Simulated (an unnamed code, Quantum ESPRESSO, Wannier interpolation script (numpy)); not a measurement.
# MnIr: anomalous Hall and Nernst conductivities from Wannier functions, part 2 of 2

Wanted: a Wannier model of MnIr with spin–orbit coupling, checked against the run, and its Hall response.

unnamed code; PBE, plane waves, spinors with spin–orbit coupling; Wannier interpolation.

So far. Step 2 (SCF on spinors): The run ends ferromagnetic, in the typed pattern.

## Step 4: Berry-phase sums

Level of this step: Wannier interpolation of PBE plane-wave DFT on spinors with spin-orbit coupling, norm-conserving fully relativistic potentials; rigid bands, intrinsic parts; majority spin along the axis (Wannier interpolation script (numpy)).

Now the model is summed over the zone. Several meshes show the convergence; the finer ones use the symmetry of the state to skip equivalent points.

A script picks the subspace from the projections, lowers the spread by a short descent, and takes spin and orbital operators from the orthonormalised projections. Pairs of states closer than 0.02 eV are damped in the spin and orbital sums (the key broadening serves the optics alone). Meshes are rounded to multiples of the Wannier mesh, and the results are averaged over the point group, which imposes its zeros and equalities. The tops of the windows are set anew from the energies on the Wannier mesh. The key l_leaves_out drops the listed p shells from the orbital operator. Vectors are given as (σ_yz, σ_zx, σ_xy). The axis is that of the majority spin, which the programs print as a positive magnetization (up less down electrons); the magnetic moment of electrons points against their spin, so papers that count along it give the other sign.

berry.in reads:

```
seed = w
model = projections
fermi_energy = 22.62557
temperature = 300
threads = 2
electrons = 16
moments = -0.000 -0.000 1.471  0.000 -0.000 -0.054
meshes = 24 24 24  54 54 54  78 78 78
reduce_mesh = true
outer_window = 12.37 66.06
frozen_window = 12.37 25.63
subspace_iterations = 15
spread_steps = 150
start = atomic
l_leaves_out = 2 5  # p shells of the metals
broadening = 0.1
plane = -0.5 -0.5 -0.0  1 0 0  0 1 0
plane_points = 61
node_window = 0.2
node_mesh = 14
tight_binding_limit = true
bands_file = bands.tsv
path = 0 0 0  0.5 0.5 0.5  0.81164374 0.18835626 0.5  0.5 -0.18835626 0.18835626  0.5 -0 -0  0 0 0
check_window = 1.5
```

On the command line:

```sh
$ python berry.py berry.in
```

The log of the run:

```text
Wannier interpolation of Berry-phase quantities

 bands 86, functions 36, k-points 216 (6 6 6), neighbours 8
 states in the outer window: 62 to 69; frozen: 20 to 24
 subspace: Omega_I = 26.9912 A^2 after 15 iterations; least singular value of the projections 5.55e-02; spread descent 70 steps; share on the trial orbitals 0.9904
 total spread 43.5525 A^2
   n      centre (A)                     spread (A^2)
   1    0.0000    0.0000    6.3598     1.4996
   2    0.0000    0.0000    6.3598     1.5249
   3    0.0000    0.0000    6.3598     1.9221
   4    0.0000    0.0000    6.3598     1.9841
   5    0.0000    0.0000    6.3598     1.7716
   6    0.0000    0.0000    6.3598     1.8283
[...]
sums are averaged over 12 operations of the point group (6 with time reversal)
 Fermi level of the model for 16 electrons at 300 K: 22.6670 eV (+41 meV from the typed one)

 bands on the path within 1.5 eV of the Fermi level: miss against the run's own, r.m.s. 2.3 meV, largest 12 meV (1270 levels)
 model ready after 73 s

 anomalous Hall conductivity at the Fermi level (S/cm)
   mesh            T = 0: yz          zx          xy    |  T: yz          zx          xy       seconds   points summed
   24   24   24          0.0         0.0      -483.5  |         0.0         0.0      -301.9      26.5     13824
   54   54   54          0.0         0.0      -157.3  |         0.0         0.0       -98.1      37.1     18360
   78   78   78          0.0         0.0      -205.4  |         0.0         0.0      -192.4      94.7     49896
 mesh 24 24 24: spin Hall z:xy x:yz y:zx      84.2     793.6     160.2; orbital    4360.8    4037.1    4529.1; Nernst   0.000   0.000  -1.285
 mesh 54 54 54: spin Hall z:xy x:yz y:zx     -32.1     726.9     105.5; orbital    4330.2    4066.2    4530.9; Nernst   0.000   0.000   1.586
 mesh 78 78 78: spin Hall z:xy x:yz y:zx      32.4     729.8     118.1; orbital    4351.1    4066.7    4558.9; Nernst   0.000   0.000  -0.931
 without the off-diagonal position elements, mesh 54 54 54, at T:         0.0         0.0      -102.4
 largest part removed by the averaging on the shifted mesh 24 24 24 (noise of model and mesh): ahc 32, shc 102, ohc 45

 at the Fermi level, T = 300 K: states below 16.000, density of states 2.112 /eV a cell
 anomalous Nernst conductivity yz zx xy (A/(m K)):     0.000     0.000    -0.931
 plasma energies xx yy zz (eV):    7.649    7.649    5.761
 spin moment of the model (muB):    0.000    0.000    1.511
 orbital moment about the atoms (muB):   0.0000   0.0000   0.0419
 spin Hall conductivity ((hbar/e) S/cm); rows current, columns field
   x      -299.7        0.0        0.0
             0.0      299.7      729.8
             0.0     -118.1        0.0
   y         0.0      299.7     -729.8
           299.7        0.0        0.0
           118.1        0.0        0.0
   z         0.0       32.4        0.0
           -32.4        0.0        0.0
             0.0        0.0        0.0
 orbital (atom-centred) Hall conductivity ((hbar/e) S/cm); rows current, columns field
   x       298.5        0.0        0.0
             0.0     -298.5     4066.7
             0.0    -4558.9        0.0
   y         0.0     -298.5    -4066.7
          -298.5        0.0        0.0
          4558.9        0.0        0.0
   z         0.0     4351.1        0.0
         -4351.1        0.0        0.0
             0.0        0.0        0.0
[...]
curvature map on 61 x 61 points: largest |Omega| x y z (A^2)      101.6      219.9      176.0

 touching points of neighbouring bands within 0.2 eV: 40 found (13 s; the search isn't exhaustive)
    k (fractional)              lower band  E-EF (eV)  Chern number
   0.4737   0.4737   0.4737       20      -0.091 line or unresolved
   0.4766   0.1241   0.4765       14      -0.084 line or unresolved
   0.1241   0.4766   0.4765       14      -0.084 line or unresolved
   0.4769   0.4769   0.1244       14      -0.084 line or unresolved
  -0.4737  -0.4737  -0.4737       20      -0.091 line or unresolved
  -0.4812   0.4279  -0.4091       19       0.175 line or unresolved
   0.4279  -0.4812  -0.4091       19       0.175 line or unresolved
  -0.4091  -0.4812   0.4279       19       0.175 line or unresolved
  -0.4812  -0.4091   0.4279       19       0.175 line or unresolved
   0.4278  -0.4091  -0.4812       19       0.176 line or unresolved
  -0.4091   0.4278  -0.4812       19       0.176 line or unresolved
   0.2776   0.2422  -0.4224       17      -0.179       +1
   0.2422   0.2776  -0.4224       17      -0.179       +1
  -0.4222   0.2778   0.2425       17      -0.179       +1
   0.2778  -0.4222   0.2425       17      -0.179       +1
   0.2424  -0.4222   0.2777       17      -0.179       +1
  -0.4222   0.2424   0.2777       17      -0.179       +1
  -0.4769  -0.4769  -0.1244       14      -0.084 line or unresolved
  -0.1241  -0.4766  -0.4765       14      -0.084 line or unresolved
  -0.4766  -0.1241  -0.4765       14      -0.084 line or unresolved
   0.2347  -0.3955   0.3069       16      -0.009       +1
  -0.3955   0.2347   0.3069       16      -0.009       +1
   0.3069   0.2347  -0.3956       16      -0.009       +1
   0.2347   0.3069  -0.3956       16      -0.009       +1
  -0.3955   0.3070   0.2349       16      -0.010       +1
   0.3070  -0.3955   0.2350       16      -0.010       +1
   0.4916   0.4916  -0.4830       19      -0.177 line or unresolved
   0.1688   0.1877  -0.4814       16      -0.110 line or unresolved
  -0.4815   0.1876   0.1687       16      -0.110 line or unresolved
   0.1876  -0.4815   0.1687       16      -0.110 line or unresolved
   0.4312  -0.1781   0.4311       13       0.119       +1
  -0.1781   0.4312   0.4311       13       0.119       +1
   0.4309   0.4309  -0.1780       13       0.120       +1
  -0.3069  -0.2347   0.3956       16      -0.009       -1
  -0.3070   0.3955  -0.2350       16      -0.010       -1
  -0.2613  -0.4506  -0.2613       19      -0.140       +1
  -0.4506  -0.2613  -0.2613       19      -0.140       +1
  -0.2613  -0.2613  -0.4505       19      -0.140       +1
  -0.2145  -0.2145   0.4510       16      -0.159       -1
   0.4510  -0.2145  -0.2145       16      -0.159       -1

 done after 278 s
```

Run time: 4.6 min. Hardware: 2 threads of Intel Xeon Platinum 8259CL at 2.50GHz (Skylake/Cascade Lake), shared host; peak memory 0.98 GiB.

Counting electrons on the dense mesh moves the Fermi energy by +41 meV from the typed one; the mesh and smearing of the self-consistent run and the miss of the model all enter. All sums of the script use the moved value.

The model follows the run's bands within 1.5 eV of the Fermi energy to 2.3 meV r.m.s. and 12 meV at worst, inside the 50 and 400 meV that were set as limits.

Wannier model against the run's bands. The electronic bands at the labelled points (eV, zero at the Fermi level of the self-consistent run; # counts the bands kept):

```tsv
point	#12	#13	#14	#15	#16	#17	#18	#19
Γ	-1.59	-1.41	-1.23	-0.72	-0.67	-0.19	-0.07	0.79
0.47 of the way	-1.85	-1.60	-1.33	-1.11	-0.91	-0.81	-0.78	0.42
T	-1.56	-1.48	-1.26	-0.71	-0.68	-0.63	-0.63	-0.15
0.47 of the way	-1.71	-1.14	-1.06	-0.89	-0.84	-0.44	-0.35	0.49
H2	-1.06	-1.02	-0.91	0.29	0.46	0.51	0.89	1.57
0.47 of the way	-1.17	-1.02	-0.82	0.25	0.40	0.61	0.88	1.39
H0	-1.06	-1.02	-0.91	0.29	0.46	0.51	0.89	1.57
0.47 of the way	-1.81	-0.99	-0.98	0.05	0.45	0.53	0.72	1.34
L	-1.53	-1.46	-1.13	-0.90	0.49	0.63	1.65	1.68
0.47 of the way	-1.68	-1.49	-1.35	-1.13	-0.82	-0.59	-0.12	0.40
Γ	-1.59	-1.41	-1.23	-0.72	-0.67	-0.19	-0.07	0.79
```

The same for DFT:

```tsv
point	#12	#13	#14	#15	#16	#17	#18	#19
Γ	-1.59	-1.41	-1.23	-0.72	-0.67	-0.19	-0.07	0.79
T	-1.56	-1.48	-1.26	-0.71	-0.68	-0.63	-0.63	-0.15
H2	-1.06	-1.02	-0.92	0.29	0.46	0.51	0.89	1.57
H0	-1.06	-1.02	-0.92	0.29	0.46	0.51	0.89	1.57
L	-1.53	-1.46	-1.13	-0.90	0.49	0.63	1.65	1.69
Γ	-1.59	-1.41	-1.23	-0.72	-0.67	-0.19	-0.07	0.79
```

On the meshes from coarse to fine the Hall conductivity along the spin axis at 300 K reads -302, -98 and -192 S/cm. The last step changes it by about 49 %, so the sum is not converged.

On the meshes from coarse to fine the spin Hall component z:xy at 300 K reads 84, -32 and 32 (hbar/e) S/cm. The last step changes it by about 199 %, so the sum is not converged.

T = 300 K, mesh [78, 78, 78]. Anomalous Hall conductivity, xy against shift of the Fermi energy, zero at the neutral filling:

shift of the Fermi energy (eV), anomalous Hall conductivity, xy (S/cm) and a bar from the least value:
```
    -1.50        207 ################
    -1.40       -609 ######
    -1.30       -386 #########
    -1.20       -580 ######
    -1.10       -490 #######
    -1.00        203 ################
    -0.90        932 ##########################
    -0.80       1279 ##############################
    -0.65        497 ####################
    -0.55        415 ###################
    -0.45        336 ##################
    -0.35         99 ###############
    -0.25       -108 ############
    -0.15       -251 ##########
    -0.05       -274 ##########
     0.00       -192 ###########
     0.05       -135 ############
     0.15        -61 #############
     0.25         57 ##############
     0.35       -480 #######
     0.45      -1057 
     0.55       -739 ####
     0.65       -498 #######
     0.80       -748 ####
     0.90       -640 #####
     1.00       -934 ##
     1.10       -992 #
     1.20       -728 ####
     1.30       -528 #######
     1.40       -616 ######
     1.50       -757 ####
```

T = 300 K, mesh [78, 78, 78]. Spin Hall conductivity, z:xy against shift of the Fermi energy, zero at the neutral filling:

```tsv
shift of the Fermi energy (eV)	spin Hall conductivity, z:xy ((hbar/e) S/cm)
-1.50	-185
-1.40	-64.2
-1.35	14.6
-1.25	34
-1.20	157
-1.10	229
-1.00	46.2
-0.95	71.9
-0.85	99.7
-0.75	171
-0.70	168
-0.60	19.5
-0.55	-16.4
-0.45	-89.1
-0.35	-101
-0.30	-88.2
-0.20	18.5
-0.10	16
-0.05	-29.2
0.00	32.4
0.05	168
0.10	247
0.20	362
0.30	567
0.35	582
0.45	952
0.55	1137
0.60	975
0.70	839
0.75	880
0.85	909
0.95	1074
1.00	1091
1.10	1073
1.20	1040
1.25	1013
1.35	956
1.40	882
1.50	953
```

Sign(Ω) log10(1 + |Ω|/Å²), Ω along z of the filled states over k along [1.0, 0.0, 0.0] and k along [0.0, 1.0, 0.0].

Values, 12 rows by 16 columns, each cell a mean:
```
 0.19  0.25  0.05 -0.02  0.24 -0.07  0.03  0.16  0.16  0.00  0.06  0.20 -0.17  0.06  0.04  0.19
 0.10  0.26  0.12  0.10  0.21  0.04  0.12  0.27  0.44  0.17 -0.34 -0.37 -0.35  0.18  0.57  0.01
-0.06  0.08  0.12  0.09  0.43  0.45  0.23  0.63  0.52  0.59  0.37 -0.01 -0.15 -0.61 -0.05 -0.18
 0.31  0.01  0.30  0.52  1.24 -0.34  0.26  0.25  0.20  0.18  0.12  0.09  0.08 -0.30 -0.39  0.37
-0.12  0.01  0.18  0.30 -0.21  0.41  0.21  0.12  0.11  0.11  0.10  0.16  0.58  0.05  0.10 -0.09
 0.14  0.16  0.48  0.46  0.29  0.16  0.11 -0.10 -0.30  0.09  0.12  0.23  0.47  0.49  0.25  0.14
 0.14  0.25  0.49  0.47  0.23  0.12  0.09 -0.30 -0.10  0.11  0.16  0.29  0.46  0.48  0.16  0.14
-0.09  0.10  0.05  0.58  0.16  0.10  0.11  0.11  0.12  0.21  0.41 -0.21  0.30  0.18  0.01 -0.12
 0.37 -0.39 -0.30  0.08  0.09  0.12  0.18  0.20  0.25  0.26 -0.34  1.24  0.52  0.30  0.01  0.31
-0.18 -0.05 -0.61 -0.15 -0.01  0.37  0.59  0.52  0.63  0.23  0.45  0.43  0.09  0.12  0.08 -0.06
 0.01  0.57  0.18 -0.35 -0.37 -0.34  0.17  0.44  0.27  0.12  0.04  0.21  0.10  0.12  0.26  0.10
 0.19  0.04  0.06 -0.17  0.20  0.06  0.00  0.16  0.16  0.03 -0.07  0.24 -0.02  0.05  0.25  0.19
```
Columns: k along [1.0, 0.0, 0.0] from -0.5 to 0.5; rows upwards: k along [0.0, 1.0, 0.0] from -0.5 to 0.5.

Touching points found near the Fermi energy:

```tsv
k1	k2	k3	lower band of the model	E - EF (eV)	Chern number (0: line or unresolved)
0.4737	0.4737	0.4737	20	-0.091	0
0.4766	0.1241	0.4765	14	-0.084	0
0.1241	0.4766	0.4765	14	-0.084	0
0.4769	0.4769	0.1244	14	-0.084	0
-0.4737	-0.4737	-0.4737	20	-0.091	0
-0.4812	0.4279	-0.4091	19	0.175	0
0.4279	-0.4812	-0.4091	19	0.175	0
-0.4091	-0.4812	0.4279	19	0.175	0
-0.4812	-0.4091	0.4279	19	0.175	0
0.4278	-0.4091	-0.4812	19	0.176	0
-0.4091	0.4278	-0.4812	19	0.176	0
0.2776	0.2422	-0.4224	17	-0.179	1
0.2422	0.2776	-0.4224	17	-0.179	1
-0.4222	0.2778	0.2425	17	-0.179	1
0.2778	-0.4222	0.2425	17	-0.179	1
0.2424	-0.4222	0.2777	17	-0.179	1
-0.4222	0.2424	0.2777	17	-0.179	1
-0.4769	-0.4769	-0.1244	14	-0.084	0
-0.1241	-0.4766	-0.4765	14	-0.084	0
-0.4766	-0.1241	-0.4765	14	-0.084	0
0.2347	-0.3955	0.3069	16	-0.009	1
-0.3955	0.2347	0.3069	16	-0.009	1
0.3069	0.2347	-0.3956	16	-0.009	1
0.2347	0.3069	-0.3956	16	-0.009	1
-0.3955	0.307	0.2349	16	-0.01	1
0.307	-0.3955	0.235	16	-0.01	1
0.4916	0.4916	-0.483	19	-0.177	0
0.1688	0.1877	-0.4814	16	-0.11	0
-0.4815	0.1876	0.1687	16	-0.11	0
0.1876	-0.4815	0.1687	16	-0.11	0
0.4312	-0.1781	0.4311	13	0.119	1
-0.1781	0.4312	0.4311	13	0.119	1
0.4309	0.4309	-0.178	13	0.12	1
-0.3069	-0.2347	0.3956	16	-0.009	-1
-0.307	0.3955	-0.235	16	-0.01	-1
-0.2613	-0.4506	-0.2613	19	-0.14	1
-0.4506	-0.2613	-0.2613	19	-0.14	1
-0.2613	-0.2613	-0.4505	19	-0.14	1
-0.2145	-0.2145	0.451	16	-0.159	-1
0.451	-0.2145	-0.2145	16	-0.159	-1
```

Lorentzian half width 0.1 eV; sound only where both levels lie in the frozen window. The interband conductivity by photon energy:

```tsv
photon energy (eV)	Re xx = Re yy (S/cm)	Re zz (S/cm)	Re xy (S/cm)	Im xy (S/cm)
0.000	4197	4129	-307	0
0.500	8048	8339	-66	-197
1.000	7505	7400	-115	0
1.500	8745	8191	-145	-94
2.000	9317	9397	-193	-195
2.500	9311	10921	243	-180
3.000	8527	10288	-121	9
3.500	6196	7409	-38	-176
4.000	5764	6063	62	-231
4.500	5733	5007	194	-30
5.000	5038	4505	110	98
5.500	4460	4699	0	53
6.000	3819	4290	-20	59
```

## Step 5: The same on the program's own minimised functions

The Hall conductivity doesn't hang on the choice of functions if both span the same states, so a second set is a check.

berry.in reads:

```
seed = w
model = tb_file
fermi_energy = 22.62557
temperature = 300
threads = 2
electrons = 16
moments = -0.000 -0.000 1.471  0.000 -0.000 -0.054
meshes = 24 24 24  54 54 54
all_quantities = false
reduce_mesh = true
bands_file = bands.tsv
path = 0 0 0  0.5 0.5 0.5  0.81164374 0.18835626 0.5  0.5 -0.18835626 0.18835626  0.5 -0 -0  0 0 0
check_window = 1.5
```

On the command line:

```sh
$ python berry.py berry.in
```

The log of the run:

```text
Wannier interpolation of Berry-phase quantities

 model read from w_tb: 36 functions, 387 lattice vectors, mesh 6 6 6
 total spread 32.8758 A^2
   n      centre (A)                     spread (A^2)
   1   -0.4322   -0.2492    6.0314     0.9583
   2   -0.4431   -0.2557    6.0206     0.9810
   3    0.4323    0.2493    6.6881     0.9584
   4    0.4430    0.2557    6.6990     0.9810
   5    0.4329   -0.2497    6.0325     0.9581
   6    0.4431   -0.2558    6.0208     0.9810
[...]
sums are averaged over 12 operations of the point group (6 with time reversal)
 Fermi level of the model for 16 electrons at 300 K: 22.6566 eV (+31 meV from the typed one)

 bands on the path within 1.5 eV of the Fermi level: miss against the run's own, r.m.s. 2.9 meV, largest 15 meV (1275 levels)
 model ready after 8 s

 anomalous Hall conductivity at the Fermi level (S/cm)
   mesh            T = 0: yz          zx          xy    |  T: yz          zx          xy       seconds   points summed
   24   24   24          0.0         0.0      -338.6  |         0.0         0.0      -298.9      11.5     13824
   54   54   54          0.0         0.0       -98.0  |         0.0         0.0      -258.4      15.3     18360
 largest part removed by the averaging on the shifted mesh 24 24 24 (noise of model and mesh): ahc 18

 at the Fermi level, T = 300 K: states below 15.979, density of states 2.089 /eV a cell
 anomalous Nernst conductivity yz zx xy (A/(m K)):     0.000     0.000    -1.449

[...]
done after 35 s
```

It took 36 s on 2 threads; peak memory 0.47 GiB; 64 s of CPU time.

Read from the output:

```
miss along the path near the Fermi energy, r.m.s. : 0.002922 eV
total spread                                      : 32.88 Å²
```

On the same mesh the Hall value goes from -98.1 to -258 S/cm, a change of 163 %, on a mesh that isn't converged, so noise and choice aren't told apart. The Nernst value goes from 1.6 to -1.4 A/(m K).

## Step 6: Outcome

```
state                                                     : ferromagnetic
anomalous Hall conductivity at 300 K (yz, zx, xy)         : 0, 0, -192 S/cm
anomalous Nernst conductivity at 300 K                    : 0, 0, -0.93 A/(m K), in doubt
spin Hall conductivity z:xy (spin:current,field) at 300 K : 32 (hbar/e) S/cm
Wannier functions                                         : 36, miss along the path 2.3 meV r.m.s. near the Fermi energy
```

**Reading.** At 300 K the intrinsic Hall conductivity along the spin axis is -192 S/cm (in doubt, see below). The spin Hall conductivity z:xy is 32 (hbar/e) S/cm (in doubt, see below). Within ±1.0 eV this spin Hall component is largest in size, about 1178, with the Fermi energy shifted by 0.50 eV; away from zero shift the mesh wasn't checked. Two sets of Wannier functions give Hall values 62 % apart on the same mesh. In doubt: the Hall value (not converged in the mesh), the Nernst value (not converged in the mesh) and the spin Hall value (not converged in the mesh; on the coarsest mesh the averaging over the point group removed a part that isn't small against it). A shift of the Fermi energy by ±0.1 eV moves the largest component between -274 and -77.8 S/cm, so doping, disorder or another functional can change it much. The curvature on the map reaches about 176 Å². The search found 22 touching points with a Chern number within 0.2 eV of the Fermi energy; their charges sum to +14, so the list is not whole. The program's own scan, at 0 K and at its own Fermi energy (-50 meV from the script's), gives (-3, -6, -314) S/cm (its stated error, up to 5.1, counts the sum alone), 109 S/cm from the script's 0 K value on the finest mesh. The script's fixed mesh converges poorly at 0 K, and the two use different Wannier functions. In the results only the spin Hall component with the spin along the moments is given; where spin–orbit splittings are small, it also hangs on the damping of close pairs (0.02 eV here). Only the intrinsic part is computed; wherever there are carriers, scattering adds side-jump and skew parts of either sign. The typed magnetic state was kept; it was not shown to be the lowest, and a real sample may order otherwise. The cell comes from a database of computed structures and need not be a phase that has been made.

[Logs and program files are shortened in this print: banners, set-up blocks, solver, clock and traceback lines can be left out without a mark of their own.]

[Logs are printed without paths, hosts, clocks, repeated set-up lines and the standing remarks that a program may print on its own settings, such as how far it seeks lower states.]

[Hosts, paths, dates, database ids (printed as entryN), source tags and the programs' standing remarks are cut or masked in the printed files.]

[Where a cell is said to come from a database of computed structures, the database is the Materials Project.]

[Lattice constants of own cells that a recipe calls measured were typed without a cited source.]

[This study's Quantum ESPRESSO runs used version 7.5.]
